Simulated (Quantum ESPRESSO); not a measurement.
**Ge (P6_3/mmc): the Ge K absorption edge**

Aim: the near-edge shape at the Ge K edge of Ge (P6_3/mmc), and what the core hole does to it.

Main program and level: Quantum ESPRESSO 7.5; X-ray absorption near-edge structure, plane-wave PAW PBEsol, one-electron final states by a Lanczos continued fraction.

Report form: the programs' logs are mostly left out.

This is not the structure that Ge takes at ambient pressure and room temperature (diamond type); it is a model or a phase of other conditions.

**1. The structure**

The structure is hexagonal, space group P6_3/mmc (No. 194). Conventional cell: a = 3.998 Å, b = 3.998 Å, c = 6.599 Å, α = 90.00°, β = 90.00°, γ = 120.00°. Nearest to Ge lie 4 Ge at 2.45 to 2.47 Å.

**2. The field without a hole**

A plain self-consistent run shows whether there is a gap, which decides the set-up of the core-hole run.

Input file scf.in:

```
&control
   calculation='scf', prefix='x', pseudo_dir='../pp', outdir='tmp', tprnfor=.true.
/
&system
   ibrav=0, nat=4, ntyp=2, nbnd=12
   ecutwfc=40, ecutrho=220
   occupations='smearing', smearing='mv', degauss=0.015
/
&electrons
   conv_thr=4.0e-08, electron_maxstep=120
   mixing_beta=0.5
/
ATOMIC_SPECIES
Ge3 1.0 Ge.pbesol-nx-kjpaw.UPF
Ge 1.0 Ge.pbesol-nx-kjpaw.UPF
CELL_PARAMETERS angstrom
  3.99758584 0.00000000 0.00000000
  -1.99879292 3.46201089 0.00000000
  0.00000000 0.00000000 6.59937795
ATOMIC_POSITIONS crystal
Ge3  0.33333333 0.66666667 0.93709875
Ge   0.66666667 0.33333333 0.43709875
Ge   0.33333333 0.66666667 0.56290125
Ge   0.66666667 0.33333333 0.06290125
K_POINTS automatic
8 8 4 0 0 0
```

Input file Ge.pbesol-nx-kjpaw.ld1.in:

```
&input
   title='Ge', zed=32., rel=1, iswitch=3, dft='PBESOL',
   config='[Ar] 4s2 4p2 3d10 4d-1'
/
&inputp
   file_pseudopw='Ge.pbesol-nx-kjpaw.UPF', author='',
   lpaw=.true.,
   pseudotype=3,
   lloc=2,
   which_augfun='PSQ',
   rmatch_augfun_nc=.true.,
   nlcc=.true.,
   new_core_ps=.true.,
   rcore=1.8,
   tm=.true.,
   lgipaw_reconstruction=.true., use_paw_as_gipaw=.true.
/
5
4S  1  0  2.00  0.00  1.50  1.70  0.0
4S  1  0  0.00  0.30  1.50  1.70  0.0
4P  2  1  2.00  0.00  1.50  2.00  0.0
4P  2  1  0.00  2.00  1.50  2.00  0.0
4D  3  2  -2.00  0.50  2.20  2.20  0.0
```

Started as:

```
> OMP_NUM_THREADS=1 mpirun --oversubscribe --bind-to none -np 4 pw.x -nk 4 -in scf.in > scf.out
```

Elapsed: 4.9 s, on 4 MPI ranks of Arm Neoverse V1, shared host; peak memory 0.07 GiB; 19 s of CPU time.

Absorbing atoms carry a label of their own (element plus a letter or digit), as the spectrum program needs them as separate species.

The mesh shows no gap, so the system is treated as a metal and the core electron is put at the Fermi level (neutral cell).

**3. Spectrum without a core hole, Ge atom 1**

Without a hole the spectrum is the empty density of states of the right symmetry on the absorber, weighted by matrix elements. It needs only the small cell and serves as the baseline.

The absorber has 3 Ge at 2.45 Å and 1 Ge at 2.47 Å (tetrahedral, site symmetry 3m).

Input file xspectra.in:

```
&input_xspectra
   calculation='xanes_dipole', edge='K'
   prefix='x', outdir='tmp', xiabs=1, xe0=5.6281
   xonly_plot=.false., x_save_file='xanes.sav'
   xniter=3000, xcheck_conv=20, xerror=0.005
   xcoordcrys=.false., xepsilon(1)=1, xepsilon(2)=0, xepsilon(3)=0
/
&plot
   xnepoint=413, xemin=-10, xemax=45, terminator=.true., cut_occ_states=.true.
   xgamma=0.4
/
&pseudos
   filecore='../Ge.wfc'
/
&cut_occ
   cut_desmooth=0.1, cut_stepl=0.05, cut_stepu=0.05, cut_ierror=1e-5
/
7 7 4 0 0 0
```

Started as:

```
> OMP_NUM_THREADS=1 mpirun --oversubscribe --bind-to none -np 4 xspectra.x -nk 4 -in xspectra.in > xspectra.out
```

The job ended after 51 s (4 MPI ranks; peak memory 0.06 GiB; 3.4 min of CPU time).

The core hole lives too briefly for so narrow a line (tabulated full width 2.0 eV). The run keeps xgamma small, and the tables are broadened afterwards: Lorentzian half width 0.98 eV up to 4 eV, rising linearly to 1.75 eV at 25 eV (not a setting of the program: the run's 0.4 eV curve was folded afterwards with a further Lorentzian).

The Ge K spectrum, Ge atom 1, no core hole (energy from the energy zero of the input (xe0, at the border of filled and empty states); intensity scaled to a mean of 1 over the first 20 eV; folded afterwards to Lorentzian half width 0.98 eV up to 4 eV, rising linearly to 1.75 eV at 25 eV; the points at xe0, where the cut of filled states can leave a spike, are interpolated; polarised curves are means over the symmetry-equivalent atoms):

```tsv
E (eV)	isotropic	ε ⊥ c	ε ∥ c
-2.0	0.12	0.12	0.13
-1.5	0.15	0.15	0.15
-1.0	0.18	0.18	0.19
-0.5	0.24	0.23	0.24
0.0	0.32	0.31	0.33
0.5	0.43	0.42	0.45
1.0	0.57	0.56	0.58
1.5	0.71	0.70	0.72
2.0	0.84	0.83	0.85
2.5	0.96	0.95	0.99
3.0	1.08	1.06	1.13
3.5	1.17	1.14	1.22
4.0	1.21	1.20	1.23
4.5	1.22	1.22	1.22
5.0	1.23	1.23	1.21
5.5	1.21	1.22	1.18
6.0	1.19	1.21	1.17
6.5	1.20	1.21	1.17
7.0	1.19	1.19	1.19
7.5	1.18	1.18	1.20
8.0	1.18	1.18	1.19
8.5	1.19	1.20	1.18
9.0	1.23	1.25	1.21
9.5	1.25	1.26	1.24
10.0	1.22	1.21	1.23
10.5	1.17	1.15	1.21
11.0	1.13	1.09	1.21
11.5	1.11	1.05	1.23
12.0	1.11	1.06	1.21
12.5	1.11	1.09	1.15
13.0	1.08	1.10	1.04
13.5	1.03	1.08	0.94
14.0	0.96	1.00	0.87
14.5	0.88	0.92	0.82
15.0	0.84	0.86	0.80
15.5	0.82	0.83	0.80
16.0	0.81	0.81	0.81
16.5	0.82	0.82	0.84
17.0	0.84	0.84	0.85
17.5	0.87	0.88	0.85
18.0	0.88	0.90	0.85
18.5	0.87	0.89	0.85
19.0	0.86	0.86	0.85
19.5	0.84	0.84	0.85
20.0	0.83	0.82	0.85
20.5	0.84	0.83	0.86
21.0	0.85	0.85	0.86
21.5	0.86	0.86	0.86
22.0	0.86	0.87	0.86
22.5	0.86	0.87	0.86
23.0	0.86	0.86	0.86
23.5	0.86	0.86	0.86
24.0	0.85	0.85	0.85
24.5	0.84	0.84	0.84
25.0	0.83	0.83	0.84
25.5	0.83	0.83	0.85
26.0	0.84	0.84	0.85
26.5	0.85	0.85	0.85
27.0	0.86	0.87	0.86
27.5	0.88	0.88	0.86
28.0	0.88	0.89	0.86
28.5	0.88	0.89	0.85
29.0	0.86	0.88	0.83
29.5	0.84	0.85	0.82
30.0	0.82	0.82	0.81
30.5	0.80	0.80	0.80
31.0	0.79	0.78	0.80
31.5	0.78	0.77	0.80
32.0	0.78	0.78	0.80
```

Main maxima below 30 eV (height): 4.8 eV (1.23), 9.4 eV (1.25), 18.0 eV (0.88), 21.9 eV (0.86) and 28.0 eV (0.88). A K edge sees empty p states on the absorber.

**4. Supercell without a hole, the energy reference**

The photon energy needs a difference of total energies, so the cell and mesh of the coming hole run are first run without a hole.

Input file scf.in:

```
&control
   calculation='scf', prefix='x', pseudo_dir='../pp', outdir='tmp', tprnfor=.true.
/
&system
   ibrav=0, nat=12, ntyp=1, nbnd=29
   ecutwfc=40, ecutrho=220
   occupations='smearing', smearing='mv', degauss=0.015
/
&electrons
   conv_thr=1.2e-07, electron_maxstep=120
   mixing_beta=0.5
/
ATOMIC_SPECIES
Ge 1.0 Ge.pbesol-nx-kjpaw.UPF
CELL_PARAMETERS angstrom
  5.99637876 3.46201089 0.00000000
  5.99637876 -3.46201089 0.00000000
  -3.99758584 0.00000000 -6.59937795
ATOMIC_POSITIONS crystal
Ge   0.02096708 0.35430042 0.06290125
Ge   0.35430042 0.68763375 0.06290125
Ge   0.68763375 0.02096708 0.06290125
Ge   0.18763375 0.85430042 0.56290125
Ge   0.52096708 0.18763375 0.56290125
Ge   0.85430042 0.52096708 0.56290125
Ge   0.14569958 0.47903292 0.43709875
Ge   0.47903292 0.81236625 0.43709875
Ge   0.81236625 0.14569958 0.43709875
Ge   0.31236625 0.97903292 0.93709875
Ge   0.64569958 0.31236625 0.93709875
Ge   0.97903292 0.64569958 0.93709875
K_POINTS automatic
5 5 5 0 0 0
```

Started as:

```
> OMP_NUM_THREADS=1 mpirun --oversubscribe --bind-to none -np 4 pw.x -nk 4 -in scf.in > scf.out
```

The job ended after 27 s (4 MPI ranks; peak memory 0.16 GiB; 1.8 min of CPU time).

Reference energy: -684902.420 eV with the cores included.

**5. The atom with a core hole**

The frozen core must hold the hole, so the absorber gets a data set of its own.

Input file Ge.pbesol-nx-kjpaw-1sch.ld1.in:

```
&input
   title='Ge', zed=32., rel=1, iswitch=3, dft='PBESOL',
   config='1s1 2s2 2p6 3s2 3p6 4s2 4p3 3d10 4d-1'
/
&inputp
   file_pseudopw='Ge.pbesol-nx-kjpaw-1sch.UPF', author='',
   lpaw=.true.,
   pseudotype=3,
   lloc=2,
   which_augfun='PSQ',
   rmatch_augfun_nc=.true.,
   nlcc=.true.,
   new_core_ps=.true.,
   rcore=1.8,
   tm=.true.,
   zval=5,
   lgipaw_reconstruction=.true., use_paw_as_gipaw=.true.
/
5
4S  1  0  2.00  0.00  1.50  1.70  0.0
4S  1  0  0.00  0.30  1.50  1.70  0.0
4P  2  1  3.00  0.00  1.50  2.00  0.0
4P  2  1  0.00  2.00  1.50  2.00  0.0
4D  3  2  -2.00  0.50  2.20  2.20  0.0
```

Started as:

```
> ld1.x < Ge.pbesol-nx-kjpaw-1sch.ld1.in > Ge.pbesol-nx-kjpaw-1sch.ld1.out
```

Wall time 0.76 s (1 MPI rank); peak memory 0.12 GiB.

Removing the core electron and adding it to the valence shell costs the free atom 11134.9 eV.

**6. Supercell with XCH, Ge atom 1**

The holes are 6.9 Å apart. The excited electron is kept in the cell, where it fills the lowest empty states and screens the hole.

Changes to scf.in since step 4:

```diff
@@ -4,3 +4,3 @@
 &system
-   ibrav=0, nat=12, ntyp=1, nbnd=29
+   ibrav=0, nat=12, ntyp=2, nbnd=30
    ecutwfc=40, ecutrho=220
@@ -13,2 +13,3 @@
 ATOMIC_SPECIES
+Ge0 1.0 Ge.pbesol-nx-kjpaw-1sch.UPF
 Ge 1.0 Ge.pbesol-nx-kjpaw.UPF
@@ -19,3 +20,3 @@
 ATOMIC_POSITIONS crystal
-Ge   0.02096708 0.35430042 0.06290125
+Ge0  0.02096708 0.35430042 0.06290125
 Ge   0.35430042 0.68763375 0.06290125
```

Started as:

```
> OMP_NUM_THREADS=1 mpirun --oversubscribe --bind-to none -np 4 pw.x -nk 4 -in scf.in > scf.out
```

Run time: 35 s. Hardware: 4 MPI ranks; peak memory 0.18 GiB.

Energy with the hole: -673767.177 eV, cores included.

**7. Spectrum with XCH, Ge atom 1**

The Lanczos recursion gives the spectrum without computing empty bands; each polarisation needs a run of its own on the full k mesh. xe0 is set between filled and empty states, and states below it are cut, here at the Fermi level, which holds the excited electron. The file of filecore holds the core orbital, taken from the hole-free data set.

Changes to xspectra.in since step 3:

```diff
@@ -2,3 +2,3 @@
    calculation='xanes_dipole', edge='K'
-   prefix='x', outdir='tmp', xiabs=1, xe0=5.6281
+   prefix='x', outdir='tmp', xiabs=1, xe0=6.1711
    xonly_plot=.false., x_save_file='xanes.sav'
@@ -17,2 +17,2 @@
 /
-7 7 4 0 0 0
+4 4 4 0 0 0
```

xspectra_1.in, as its differences from xspectra.in of step 7:

```diff
@@ -5,3 +5,3 @@
    xniter=3000, xcheck_conv=20, xerror=0.005
-   xcoordcrys=.false., xepsilon(1)=1, xepsilon(2)=0, xepsilon(3)=0
+   xcoordcrys=.false., xepsilon(1)=0, xepsilon(2)=0, xepsilon(3)=1
 /
```

Started as:

```
> OMP_NUM_THREADS=1 mpirun --oversubscribe --bind-to none -np 4 xspectra.x -nk 4 -in xspectra.in > xspectra.out
```

Wall time 2 min (4 MPI ranks); peak memory 0.12 GiB; 8 min of CPU time.

The Ge K spectrum, Ge atom 1, excited-electron core hole (neutral cell) (energy from the energy zero of the input (xe0, at the border of filled and empty states); intensity scaled to a mean of 1 over the first 20 eV; folded afterwards to Lorentzian half width 0.98 eV up to 4 eV, rising linearly to 1.75 eV at 25 eV; the points at xe0, where the cut of filled states can leave a spike, are interpolated; polarised curves are means over the symmetry-equivalent atoms):

```tsv
E (eV)	isotropic	ε ⊥ c	ε ∥ c
-2.0	0.19	0.18	0.19
-1.0	0.32	0.31	0.33
0.0	0.65	0.63	0.68
1.0	1.04	1.02	1.08
2.0	1.27	1.24	1.32
3.0	1.39	1.39	1.40
4.0	1.30	1.32	1.26
5.0	1.20	1.20	1.19
6.0	1.16	1.17	1.14
7.0	1.18	1.18	1.17
8.0	1.14	1.13	1.15
9.0	1.10	1.09	1.12
10.0	1.03	0.99	1.10
11.0	0.99	0.96	1.05
12.0	0.95	0.97	0.91
13.0	0.83	0.87	0.76
14.0	0.75	0.77	0.72
15.0	0.75	0.76	0.73
16.0	0.77	0.77	0.77
17.0	0.79	0.79	0.80
18.0	0.80	0.80	0.80
19.0	0.80	0.79	0.80
20.0	0.81	0.81	0.81
21.0	0.81	0.81	0.82
22.0	0.80	0.79	0.81
23.0	0.80	0.80	0.80
24.0	0.80	0.80	0.79
25.0	0.81	0.81	0.80
26.0	0.81	0.81	0.82
27.0	0.80	0.80	0.78
28.0	0.78	0.79	0.76
29.0	0.77	0.78	0.76
30.0	0.76	0.75	0.77
31.0	0.73	0.72	0.76
32.0	0.72	0.71	0.73
```

Main maxima below 30 eV (height): 2.8 eV (1.40) and 20.4 eV (0.81). 

**8. Spectrum with XCH, other settings, Ge atom 1**

A test of how far the spectrum depends on this setting.

Changed against the first core-hole run: k mesh from sound to coarse.

Changes to xspectra.in since step 7:

```diff
@@ -17,2 +17,2 @@
 /
-4 4 4 0 0 0
+3 3 3 0 0 0
```

Run time: 54 s. Hardware: 4 MPI ranks; peak memory 0.12 GiB.

These settings depart from the first run's and aren't meant as converged.

Against the first run the r.m.s. difference is 2 %. The highest intensity below 24 eV goes from 2.8 eV (1.40) to 2.9 eV (1.42).

```tsv
E (eV)	first run	this run
-2.0	0.19	0.19
-0.5	0.45	0.45
1.0	1.04	1.06
2.5	1.37	1.36
4.0	1.30	1.30
5.5	1.17	1.17
7.0	1.18	1.17
8.5	1.12	1.13
10.0	1.03	0.99
11.5	0.98	1.00
13.0	0.83	0.84
14.5	0.75	0.73
16.0	0.77	0.75
17.5	0.80	0.82
19.0	0.80	0.82
20.5	0.81	0.79
22.0	0.80	0.78
23.5	0.80	0.81
25.0	0.81	0.82
26.5	0.81	0.80
28.0	0.78	0.76
29.5	0.77	0.75
31.0	0.73	0.74
```

**9. Cell without a hole, the energy reference**

The cell and mesh change for the next run, so it gets a reference energy of its own.

Input file scf.in:

```
&control
   calculation='scf', prefix='x', pseudo_dir='../pp', outdir='tmp', tprnfor=.true.
/
&system
   ibrav=0, nat=4, ntyp=1, nbnd=12
   ecutwfc=40, ecutrho=220
   occupations='smearing', smearing='mv', degauss=0.015
/
&electrons
   conv_thr=4.0e-08, electron_maxstep=120
   mixing_beta=0.5
/
ATOMIC_SPECIES
Ge 1.0 Ge.pbesol-nx-kjpaw.UPF
CELL_PARAMETERS angstrom
  3.99758584 0.00000000 0.00000000
  1.99879292 3.46201089 0.00000000
  0.00000000 0.00000000 6.59937795
ATOMIC_POSITIONS crystal
Ge   0.66666667 0.66666667 0.93709875
Ge   0.33333333 0.33333333 0.43709875
Ge   0.66666667 0.66666667 0.56290125
Ge   0.33333333 0.33333333 0.06290125
K_POINTS automatic
7 7 4 0 0 0
```

Started as:

```
> OMP_NUM_THREADS=1 mpirun --oversubscribe --bind-to none -np 4 pw.x -nk 4 -in scf.in > scf.out
```

It took 3.4 s on 4 MPI ranks; peak memory 0.07 GiB.

**10. Cell with XCH, Ge atom 1**

A smaller cell brings the holes closer; here they are 4.0 Å apart.

Changed against the first core-hole run: supercell atoms from 12 to 4.

Changes to scf.in since step 9:

```diff
@@ -4,3 +4,3 @@
 &system
-   ibrav=0, nat=4, ntyp=1, nbnd=12
+   ibrav=0, nat=4, ntyp=2, nbnd=13
    ecutwfc=40, ecutrho=220
@@ -13,2 +13,3 @@
 ATOMIC_SPECIES
+Ge0 1.0 Ge.pbesol-nx-kjpaw-1sch.UPF
 Ge 1.0 Ge.pbesol-nx-kjpaw.UPF
@@ -19,3 +20,3 @@
 ATOMIC_POSITIONS crystal
-Ge   0.66666667 0.66666667 0.93709875
+Ge0  0.66666667 0.66666667 0.93709875
 Ge   0.33333333 0.33333333 0.43709875
```

Elapsed: 4.8 s, on 4 MPI ranks; peak memory 0.07 GiB; 19 s of CPU time.

**11. Spectrum with XCH, Ge atom 1**

Changed against the first core-hole run: supercell atoms from 12 to 4.

Changes to xspectra.in since step 8:

```diff
@@ -2,3 +2,3 @@
    calculation='xanes_dipole', edge='K'
-   prefix='x', outdir='tmp', xiabs=1, xe0=6.1711
+   prefix='x', outdir='tmp', xiabs=1, xe0=6.3565
    xonly_plot=.false., x_save_file='xanes.sav'
@@ -17,2 +17,2 @@
 /
-3 3 3 0 0 0
+7 7 4 0 0 0
```

Started as:

```
> OMP_NUM_THREADS=1 mpirun --oversubscribe --bind-to none -np 4 xspectra.x -nk 4 -in xspectra.in > xspectra.out
```

Elapsed: 49 s, on 4 MPI ranks; peak memory 0.06 GiB.

These settings depart from the first run's and aren't meant as converged.

The scaled spectrum changes by 4 % r.m.s. The highest intensity below 24 eV goes from 2.8 eV (1.40) to 3.5 eV (1.39).

```tsv
E (eV)	first run	this run
-2.0	0.19	0.19
-0.5	0.45	0.46
1.0	1.04	0.99
2.5	1.37	1.30
4.0	1.30	1.35
5.5	1.17	1.17
7.0	1.18	1.24
8.5	1.12	1.16
10.0	1.03	1.00
11.5	0.98	0.97
13.0	0.83	0.78
14.5	0.75	0.73
16.0	0.77	0.83
17.5	0.80	0.81
19.0	0.80	0.79
20.5	0.81	0.84
22.0	0.80	0.81
23.5	0.80	0.79
25.0	0.81	0.81
26.5	0.81	0.83
28.0	0.78	0.78
29.5	0.77	0.73
31.0	0.73	0.73
```

**12. Supercell with XCH, Ge atom 1**

Another set-up is tried: convergence threshold of the field to 0.01.

Input file scf.in:

```
&control
   calculation='scf', prefix='x', pseudo_dir='../pp', outdir='tmp', tprnfor=.true.
/
&system
   ibrav=0, nat=12, ntyp=2, nbnd=30
   ecutwfc=40, ecutrho=220
   occupations='smearing', smearing='mv', degauss=0.015
/
&electrons
   conv_thr=1.0e-02, electron_maxstep=120
   mixing_beta=0.5
/
ATOMIC_SPECIES
Ge0 1.0 Ge.pbesol-nx-kjpaw-1sch.UPF
Ge 1.0 Ge.pbesol-nx-kjpaw.UPF
CELL_PARAMETERS angstrom
  5.99637876 3.46201089 0.00000000
  5.99637876 -3.46201089 0.00000000
  -3.99758584 0.00000000 -6.59937795
ATOMIC_POSITIONS crystal
Ge0  0.02096708 0.35430042 0.06290125
Ge   0.35430042 0.68763375 0.06290125
Ge   0.68763375 0.02096708 0.06290125
Ge   0.18763375 0.85430042 0.56290125
Ge   0.52096708 0.18763375 0.56290125
Ge   0.85430042 0.52096708 0.56290125
Ge   0.14569958 0.47903292 0.43709875
Ge   0.47903292 0.81236625 0.43709875
Ge   0.81236625 0.14569958 0.43709875
Ge   0.31236625 0.97903292 0.93709875
Ge   0.64569958 0.31236625 0.93709875
Ge   0.97903292 0.64569958 0.93709875
K_POINTS automatic
5 5 5 0 0 0
```

Started as:

```
> OMP_NUM_THREADS=1 mpirun --oversubscribe --bind-to none -np 4 pw.x -nk 4 -in scf.in > scf.out
```

Wall time 17 s (4 MPI ranks); peak memory 0.17 GiB.

The run finished. A setting was moved off its sound value on purpose, so it serves as a test and not as the result.

The fault put into the input: conv_thr is far too loose.

**13. Spectrum with XCH, Ge atom 1**

Changes to xspectra.in since step 11:

```diff
@@ -2,3 +2,3 @@
    calculation='xanes_dipole', edge='K'
-   prefix='x', outdir='tmp', xiabs=1, xe0=6.3565
+   prefix='x', outdir='tmp', xiabs=1, xe0=6.1733
    xonly_plot=.false., x_save_file='xanes.sav'
@@ -17,2 +17,2 @@
 /
-7 7 4 0 0 0
+3 3 3 0 0 0
```

Started as:

```
> OMP_NUM_THREADS=1 mpirun --oversubscribe --bind-to none -np 4 xspectra.x -nk 4 -in xspectra.in > xspectra.out
```

Wall time 53 s (4 MPI ranks); peak memory 0.12 GiB.

The run finished. A setting was moved off its sound value on purpose, so it serves as a test and not as the result.

The fault put into the input: conv_thr is far too loose.

This run also has another mesh (3×3×3 against 4×4×4), so the 3 % r.m.s. difference can't be laid on the changed setting alone. The highest intensity below 24 eV goes from 2.8 eV (1.40) to 2.9 eV (1.42).

```tsv
E (eV)	first run	this run
-2.0	0.19	0.20
-0.5	0.45	0.48
1.0	1.04	1.11
2.5	1.37	1.38
4.0	1.30	1.28
5.5	1.17	1.16
7.0	1.18	1.16
8.5	1.12	1.12
10.0	1.03	0.98
11.5	0.98	0.99
13.0	0.83	0.82
14.5	0.75	0.73
16.0	0.77	0.75
17.5	0.80	0.82
19.0	0.80	0.82
20.5	0.81	0.79
22.0	0.80	0.78
23.5	0.80	0.82
25.0	0.81	0.82
26.5	0.81	0.80
28.0	0.78	0.76
29.5	0.77	0.76
31.0	0.73	0.74
```

**14. What the core hole does**

Both curves are counted from their own zero, so only the shift of weight within the empty states shows.

```tsv
E (eV)	no hole	XCH
-2.0	0.12	0.19
-1.0	0.18	0.32
0.0	0.32	0.65
1.0	0.57	1.04
2.0	0.84	1.27
3.0	1.08	1.39
4.0	1.21	1.30
5.0	1.23	1.20
6.0	1.19	1.16
7.0	1.19	1.18
8.0	1.18	1.14
9.0	1.23	1.10
10.0	1.22	1.03
11.0	1.13	0.99
12.0	1.11	0.95
13.0	1.08	0.83
14.0	0.96	0.75
15.0	0.84	0.75
16.0	0.81	0.77
17.0	0.84	0.79
18.0	0.88	0.80
19.0	0.86	0.80
20.0	0.83	0.81
21.0	0.85	0.81
22.0	0.86	0.80
23.0	0.86	0.80
24.0	0.85	0.80
25.0	0.83	0.81
26.0	0.84	0.81
27.0	0.86	0.80
28.0	0.88	0.78
29.0	0.86	0.77
30.0	0.82	0.76
31.0	0.79	0.73
32.0	0.78	0.72
```

With each curve scaled to its own mean, the area from −2 to 6 eV with the hole is 7.8 against 6.1, and the centre of weight from −1 to 20 eV moves by -0.9 eV: the hole pulls the absorber's empty states down.

**15. Runs not followed above**

These runs aren't followed: redraws of a spectrum that repeat one shown, runs with a planted fault or a state judged unsound, or a program's part that gave no sound spectrum.

| program | step | status | elapsed |
| --- | --- | --- | --- |
| Quantum ESPRESSO | no core hole, redrawn | converged | 5.1 s |
| Quantum ESPRESSO | spectrum with XCH, redrawn | converged | 2.5 s |

**16. Summary of results**

```yaml
absorber_and_edge: Ge K, atom 1 of the ground-state input (counted from 1)
surroundings: 3 Ge at 2.45 Å and 1 Ge at 2.47 Å (tetrahedral, site symmetry 3m)
highest_intensity_below_24_ev: 2.8 eV above the zero, height 1.40
```

**Reading.** The Ge K edge of atom 1, with 3 Ge at 2.45 Å and 1 Ge at 2.47 Å (tetrahedral, site symmetry 3m), has its highest intensity of the first 24 eV at 2.8 eV above the zero, 1.4 times the mean level of the first 20 eV (Lorentzian half width 0.98 eV up to 4 eV, rising linearly to 1.75 eV at 25 eV (not a setting of the program: the run's 0.4 eV curve was folded afterwards with a further Lorentzian)). With each curve scaled to its own mean, the area from −2 to 6 eV with the hole is 7.8 against 6.1, and the centre of weight from −1 to 20 eV moves by -0.9 eV: the hole pulls the absorber's empty states down. A cell with holes 4.0 Å apart changes the curve by 4 % r.m.s. (4 % after the best shift). The unit cell's mesh shows no gap over 0.35 eV. That is right for a metallic compound; for a small-gap or correlated insulator it would be the fault of the functional or of the assumed magnetic order, and the hole would be screened too well. The structure is a computed Materials Project entry and may be a hypothetical form.

[Logs are printed without paths, hosts, clocks, repeated set-up lines and the standing remarks that a program may print on its own settings, such as how far it seeks lower states.]

[Hosts, paths, dates, database ids (printed as entryN), source tags and the programs' standing remarks are cut or masked in the printed files.]

[Lists of maxima count a maximum above −3 eV only where it reaches 4 % of the highest in the window and stands out from its surroundings by 2 % of it (1.5 % where it reaches 55 %); shoulders and weaker maxima are passed over, and of the rest the first, up to two pre-edge ones and the few strongest are named.]
